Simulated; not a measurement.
# Al_H in AlH3 (Fd-3m), charge −2, part 2 of 2

One charge state (−2) of a antisite in AlH3 (Fd-3m), run in a cell of 64 host atoms with 1 H taken out and 1 Al put in.

Plane-wave PAW DFT, PBEsol; relaxation and single points of a defect supercell at fixed charge in a uniform background.

So far: Starting point; Relaxing the atoms, PBEsol.

### 3. Single point

Level of this step: plane-wave PAW DFT, PBEsol; single point of a charged defect supercell on the structure relaxed with PBEsol.

The relaxed structure is kept and the sampling changed to a 2×2×2 shifted mesh. This run also reports how far each state near the gap is spread.

The sampling is now a 2×2×2 shifted mesh.

Contents of qm2.point/input.yaml:

```yaml
crystal:
  checkpoint: "../qm2.relax.run"
  host: checkpoint
total_charge: -2
basis:
  ecutwfc: 420
  xc_grid: 2
hamiltonian:
  xc: pbesol
kpoints:
  mp_grid: { grid: [2, 2, 2], shift: [0.5, 0.5, 0.5] }
scf:
  occupations: { method: fermi_dirac, width: 0.01 }
  max_iter: 80
output:
  forces: true
  eigenvalues: true
  charged_corrections:
    epsilon: 3.61
    static_epsilon: 7.73
    defect_position: [0.5, 0.696701, 0.5]
  eigenstates: { localisation: true }
  populations: true
  band_densities: [{ bands: [v1, v1] }, { bands: [c1, c1] }]
  write_density: true
  write_potential: true
  volumetric_format: npy
checkpoint:
  read: "../qm2.relax.run"
  write: "../qm2.point.run"
  compress: false
  write_wavefunctions: false
  write_every: 100000
```

The run is started by

```bash
dft run input.yaml --threads 4 --pin off --max-ram 7536MiB --backend cpu --events-out ev --progress --plain --runs-dir out
```

Numbers of over 12 decimals in the logs are rounded to 6 here.

The log of the run:

```text
[...]
crystal.checkpoint: the structure is that of <dir>, a `relax` run, at its step 22: its result, under pbesol at a charge of -2 e; 64 atoms read, 0 with a starting moment; crystal.structure_sha256 for this input is
[...]
Crystal: 64 atoms, lattice volume = 734.122 Å³
Basis set: ecut = 420 eV, 14363 PW (Γ), exchange–correlation on 128×128×128 points (8 copies of the dense FFT grid, shifted against one another)
Bands: 114, of which v1, the nominal top of the filled ones, is band 50 counted from 1 (49 counted from 0)
Symmetry: 1 space group operations
[...]
k-points: 4 of 8 (time reversal used)
[...]
Stability of the state it starts from, as read at its close in the unpolarized treatment: not read negative (Ritz values of 1 − χ₀K, real part plus size of imaginary part, from 1.1 to 1.2, by its mixing steps under no symmetry)
[...]
iter 1 solved again at ethr=1.84e-5 eV; its pass at ethr=3.10e-3 eV (dr2=1.84e-2 eV) is discarded
[...]
SCF iter   7: F=-9643.768813 eV  HF=-9643.768812 eV  |F-HF|=1.42e-7  |Δ(HF+E_count)|=   1.41e-6  Δρ=2.01e-6  dr2=7.39e-8  ethr=1.00e-10  ⟨swp⟩=12.0  Hψ=3033  notcnv=0
SCF 1 converged in 7 iterations: F = -9643.768813 eV  dr2 = 7.39e-8
[...]
SCF converged after 7 iterations
Free energy (F): -9643.768813 eV
[...]
Internal energy: -9643.768813 eV  (E = F + TS)
E sigma→0 (E₀):  -9643.768813 eV
Fermi energy:    3.129964 eV
[...]
--- Forces (eV/Å), atoms counted from 1 ---
  atom   1  Al    -0.00144020    -0.00795457    -0.00347894
  atom   2  Al    -0.02314992    -0.01515182     0.00911920
  [... 3 atoms left out ...]
  atom   6  Al     0.10872538    -0.02415886     0.03965432
  [... 9 atoms left out ...]
  atom  16  Al    -0.02433767     0.05838834    -0.06526719
  [... 7 atoms left out ...]
  atom  24  H      0.01387825     0.02526747    -0.01465081
  [... 7 atoms left out ...]
  atom  32  Al     0.05318656    -0.09920889     0.07909449
  [... 1 atom left out ...]
  atom  34  H     -0.02982547     0.02120978    -0.02471034
  [... 5 atoms left out ...]
  atom  40  H      0.00866341    -0.04219839    -0.01083540
  [... 1 atom left out ...]
  atom  42  H     -0.01072251     0.00923085     0.01101281
  [... 5 atoms left out ...]
  atom  48  H     -0.07980312    -0.05939360     0.01410301
  [... 9 atoms left out ...]
  atom  58  H     -0.01868683    -0.02061544     0.03011051
  [... 5 atoms left out ...]
  atom  64  H      0.03897659    -0.03867720    -0.03325565
  max |Σ_I F_I| component: 7.25e-5 eV/Å
--- Charged-cell corrections in eV (Makov–Payne, q = -2.000 e, ε = 3.610 of the electrons, 7.730 with the ions) ---
[...]
E_corr1          = +2.509132  (monopole, q²α_M/2εL)
  F Makov-Payne    = n/a  (the rows are of the electrons' constant alone; dft place-levels tells what screens the charge)
[...]
--- Band table (eV) ---
[...]
[... further k-points left out ...]
--- Löwdin populations: 64 sites ---
  site symbol       q [e]
     0     Al      2.3710
     1     Al      2.3923
  [... 3 atoms left out ...]
     5     Al      2.6043
  [... 9 atoms left out ...]
    15     Al      2.6285
  [... 7 atoms left out ...]
    23      H      1.1948
  [... 7 atoms left out ...]
    31     Al      3.3735
  [... 1 atom left out ...]
    33      H      1.1939
  [... 5 atoms left out ...]
    39      H      1.1945
  [... 1 atom left out ...]
    41      H      1.2004
  [... 5 atoms left out ...]
    47      H      1.1514
  [... 9 atoms left out ...]
    57      H      1.1816
  [... 5 atoms left out ...]
    63      H      1.1986
  spilling = 0.014701 (of n_electrons = 100.000000)
--- Band densities, each state counted as filled ---
  window                                       electrons  max residual (eV)  cut levels
  bands: [v1, v1]                               2.000000             2.2e-9           0
  bands: [c1, c1]                               2.000000             1.1e-4           0
```

The job ended after 21 s (4 threads of Arm Neoverse V1, shared host; peak memory 1.7 GiB; 78 s of CPU time).

Reading the cycles: dr2 is the Hartree energy of the density residual (eV), the measure of convergence; HF is the Harris–Foulkes estimate of the energy, which meets the free energy F at convergence.

Under PBEsol at a 2×2×2 shifted mesh the largest force component on this structure is 0.12 eV/Å, so it isn't at rest in these settings.

States next to the filling edge at the first k-point, on the run's own zero (eigenstates.tsv). The participation number counts the atoms that a state is spread over, of 64; bands count from 0.

| spin | band | energy (eV) | occupation | participation | largest share on | share |
| --- | --- | --- | --- | --- | --- | --- |
| both | 44 | -0.781 | 2.00 | 36.1 | H56 | 0.06 |
| both | 45 | -0.594 | 2.00 | 42.6 | H30 | 0.05 |
| both | 46 | -0.415 | 2.00 | 37.0 | H40 | 0.05 |
| both | 47 | 0.302 | 2.00 | 16.3 | Al32 | 0.17 |
| both | 48 | 1.504 | 2.00 | 8.4 | Al32 | 0.30 |
| both | 49 | 2.882 | 2.00 | 14.1 | Al32 | 0.23 |
| both | 50 | 3.313 | 0.00 | 55.4 | Al32 | 0.04 |
| both | 51 | 3.452 | 0.00 | 54.4 | Al32 | 0.04 |
| both | 52 | 3.577 | 0.00 | 53.0 | Al14 | 0.04 |
| both | 53 | 3.688 | 0.00 | 46.6 | Al7 | 0.05 |
| both | 54 | 3.759 | 0.00 | 52.6 | Al2 | 0.04 |

Under PBEsol at the first k-point of a 2×2×2 shifted mesh, the highest filled state is spread over 14 of 64 atoms, and the lowest empty one, 0.43 eV above it, is spread over 55 of 64 atoms.

Valence electrons by atom (Löwdin), nearest atoms first, with the excess over far atoms of the same element, which can also hold differences between inequivalent host sites (the log counts sites from 0):

| atom | distance from the centre (Å) | electrons | excess |
| --- | --- | --- | --- |
| Al16 | 1.44 | 2.629 | 0.253 |
| Al6 | 1.53 | 2.604 | 0.229 |
| Al32 | 1.92 | 3.374 | 0.998 |
| H42 | 2.27 | 1.200 | -0.008 |
| H48 | 2.36 | 1.151 | -0.057 |
| H58 | 2.36 | 1.182 | -0.027 |
| H64 | 2.47 | 1.199 | -0.010 |
| H40 | 2.54 | 1.195 | -0.014 |

Smooth density of the highest filled band in the bc plane at fractional x = 0.500, through the centre, with atoms of H within 0.45 Å of it.

Ten steps, logarithmic in the rise over the least value, from '_' (0.000 Å⁻³) to '@' (0.060 Å⁻³), each cell a mean:
```
____..::--==::..__________________......::......__
..__..::----::..______________....::--========--::
..__..::::::::..____________....::==++******++==::
::..::::::::....__________....::--==********++==::
==--::::::::..______............::==******++==----
==----::::....__......::::::..__..::==++==::..::--
====--::::..__....::::--==--::::::::::::..::::--==
====----::....::::::::::--::::--==++++++++====++++
++++==--::::::------::....::--==++**####**********
**++====------====--::..__..::==++**##############
##**++==----==++==--::......::::==++####%%%%%%%%##
##**++==----==++==::::::::::----::--++##%%@@@@@@%%
%%**++==----::::::----::::--++**++==::++%%@@@@@@@@
%%**++==--::__..--====--::==**##%%##++==##@@@@@@@@
##**++==--..__::==****++::==##%%@@%%##==++##@@@@%%
**++==--::..__--++**####==--##%%@@@@##++--**##%%##
++==----::..__--++**##%%**::**%%%%%%##++::--++**++
----------::..::==++**##++..++**####**==....--==--
++======----::..::======::..--++++++++--::..::::--
**++++====--::__..::::::____::--====--------::::==
++++++==----..______..______..::::------====----==
======--::....________________....::::==++====--==
----::::....______________________..::==++++------
........----::..____________________..--==--::....
```
Columns run along b (9.0 Å), rows up along c (9.0 Å). Atoms in or near the plane, at fractional coordinates: H at (0.99, 0.81), H at (0.47, 0.30), H at (0.01, 0.20), H at (0.49, 0.70), H at (0.29, 0.51), H at (0.81, 0.02), H at (0.20, 0.00), H at (0.74, 0.77).

Smooth density of the lowest empty band in the bc plane at fractional x = 0.500, through the centre, with atoms of H within 0.45 Å of it.

Ten steps, logarithmic in the rise over the least value, from '_' (0.02 × 1e-2 Å⁻³) to '@' (1.48 × 1e-2 Å⁻³), each cell a mean:
```
======++****==--------------------==++**####****++
==++**####**++==----------------==++**########**++
==**######**==----========------==++**##%%%%##**==
****####**++----====++++====------==**########**++
##******++======++++****++==--::::--++****##****##
**++++======********####**++----======++++++**++**
====------++****######%%%%**++++****++======++====
--::::::--==****########%%****######**++========--
--::....::==++************##%%%%%%%%##++========--
--::......--++****++++++##%%%%%%%%##**++++======--
--::..__..--++****++++**##%%%%%%##**++++++++====--
--::..____::++##++==++**##%%%%##++--==++++++++====
--::..____..==++====++####%%##**==++**######**++==
==::......::======++**########++**##%%@@@@%%##**++
==--::..::==++++++++****##******##@@@@@@@@@@%%##**
++--::..::==++********####**++**%%@@@@@@@@@@%%##**
++==::__..==++****++**####++++**##%%%%@@%%%%%%##**
++++==--..--++++++==++****====++****############**
++******==--::------======--==========++**####**++
++######**++--::::--------------------++**##**++--
==**######**==::::::----------------==++**##**++--
++**####**++==::::::::::::::::::----==++******++==
++++++++==--::::::::::::::::::::------++##******++
++==--::--==--::::::::::::::--------==**####****++
```
Columns run along b (9.0 Å), rows up along c (9.0 Å). Atoms in or near the plane, at fractional coordinates: H at (0.99, 0.81), H at (0.47, 0.30), H at (0.01, 0.20), H at (0.49, 0.70), H at (0.29, 0.51), H at (0.81, 0.02), H at (0.20, 0.00), H at (0.74, 0.77).

Electrostatic potential energy in the bc plane at fractional x = 0.500, through the centre, with atoms of H within 0.45 Å of it. With pseudopotentials it is smooth inside the atoms' cores, unlike the true potential.

Ten even steps from '0' (-20 eV) to '9' (6 eV), each cell a mean:
```
8887317999999999999746788
8877778999999999999876678
7776788999999999999876677
3677788999999999998876664
0577888899999999986788760
4788887889986789873588885
9999987888840378877899999
9999998877740376678999999
9999998876777765468999999
9999998776778764468999999
9999996357788876678999999
9999983027888887789998999
9999996357888877788877789
9999998777788765577754579
9999998876778764467643478
9999998877744765577755578
9999988888600677788777788
7899888898843888888888888
0488888999988999998888884
0377889999999999999988773
6777789999999999999987777
8877788999999999999877788
8887658999999999998525888
8887105999999999998302888
```
Columns run along b (9.0 Å; values clipped at the 3rd and 97th percentile), rows up along c (9.0 Å). Atoms in or near the plane, at fractional coordinates: H at (0.99, 0.81), H at (0.47, 0.30), H at (0.01, 0.20), H at (0.49, 0.70), H at (0.29, 0.51), H at (0.81, 0.02), H at (0.20, 0.00), H at (0.74, 0.77).

### 4. Results

```yaml
charge: −2
total_moment: none, the run has no spin polarisation
energy_gained_in_the_first_finished_relaxation_of_this_state_as_set_up: 12.13 eV, from the randomly displaced start
largest_displacement_from_the_ideal_sites: 1.92 Å
neighbours_of_al32: H 2.06, H 2.15, H 2.45, H 2.46, H 2.67, Al 2.74, Al 2.75 Å
move_of_al32_off_its_site: 1.92 Å
highest_filled_state_at_the_first_k_point: spread over 14 of 64 atoms
lowest_empty_state_at_the_first_k_point: 0.43 eV above it, spread over 55 of 64 atoms
```

What this shows: At charge −2 the cell relaxes by 12.13 eV from its start (a figure that depends in part on that start) in its first finished relaxation; after the last one (PBEsol) atoms stand up to 1.92 Å from the ideal sites; at the first k-point the highest filled state is spread over 14 of 64 atoms and the lowest empty one lies 0.43 eV above it. The energy fell by 12.129 eV from the randomly displaced start; against the sites as typed, Al32 ends farthest off, by 1.92 Å, once the mean shift is taken out. Al32 ends 1.92 Å from where it was put, so the defect's name tells the start alone. What this leaves open: PBEsol makes the gap too small and tends to spread out bound carriers; force components of up to 0.12 eV/Å remain in a run at the final settings.

[Logs are printed without paths, hosts, clocks, repeated set-up lines and the standing remarks that a program may print on its own settings, such as how far it seeks lower states.]

[Hosts, paths, dates, database ids (printed as entryN), source tags and the programs' standing remarks are cut or masked in the printed files.]

[A defect's name tells the site on which it was built; relaxed atoms can leave that site.]

[For some hosts the program warned that the k-mesh of the response run may be too coarse for force constants and the static dielectric constant; such warnings are not shown here.]
